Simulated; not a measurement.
# HgBr2: band edges from 1 to 3 sheets (r²SCAN)

How do the band edges of HgBr2 move as sheets are stacked?

All values are computed: unnamed code, r²SCAN, plane waves, scalar-relativistic unless marked; slabs or sheets with vacuum, the vacuum level from the planar mean of the electrostatic potential.

```
            sheets  ionisation potential (eV)  affinity (eV)  gap (eV)  gap on the path
                 1                       7.37           4.08      3.29      direct at Γ
                 3                       7.30           4.47      2.83                -
crystal, unrelaxed                          -              -      2.98                -
```

From 1 to 3 sheets the gap goes from 3.29 to 2.83 eV: the valence top moves up by 0.07 eV and the conduction bottom down by 0.39 eV. Most of the change is in the conduction band. Levels whose orbitals reach out of the sheet split into bonding and antibonding partners across the gap between sheets, and the partner nearer the gap forms the new edge. The crystal's gap exceeds the thickest stack's, against the trend; it was read on a coarse mesh for unrelaxed positions, which can miss the edges.

Kohn–Sham gaps are too small, and the added screening by further sheets, which shifts true quasiparticle edges, is missing.

Measured cost of this study's runs, whether or not they are used above (HgBr2, cutoff 500 eV), on shared hosts:

| run | level | atoms | k-mesh | dense mesh | hardware | wall time |
| --- | --- | --- | --- | --- | --- | --- |
| SCF, fields at the nuclei and DOS | r2SCAN | 6 | 8×8×4 | 10×10×4 | 2 threads of Arm Neoverse V1 | 1.9 min |
| relaxation of atoms | r2SCAN+D3(BJ) | 3 | 6×6×1 | – | 2 threads of Arm Neoverse V1 | 45 s |
| SCF, states at listed k-points, fields at the nuclei and DOS | r2SCAN | 3 | 8×8×1 | – | 2 threads of Arm Neoverse V1 | 47 s |
| cell relaxation | r2SCAN+D3(BJ) | 9 | 6×6×1 | – | 4 threads of AMD EPYC 7B13 (Zen 3) | 2.2 min |
| SCF, states at listed k-points, fields at the nuclei and DOS | r2SCAN | 9 | 8×8×1 | – | 4 threads of AMD EPYC 7B13 (Zen 3) | 81 s |

[Logs are printed without paths, hosts, clocks, repeated set-up lines and the standing remarks that a program may print on its own settings, such as how far it seeks lower states.]
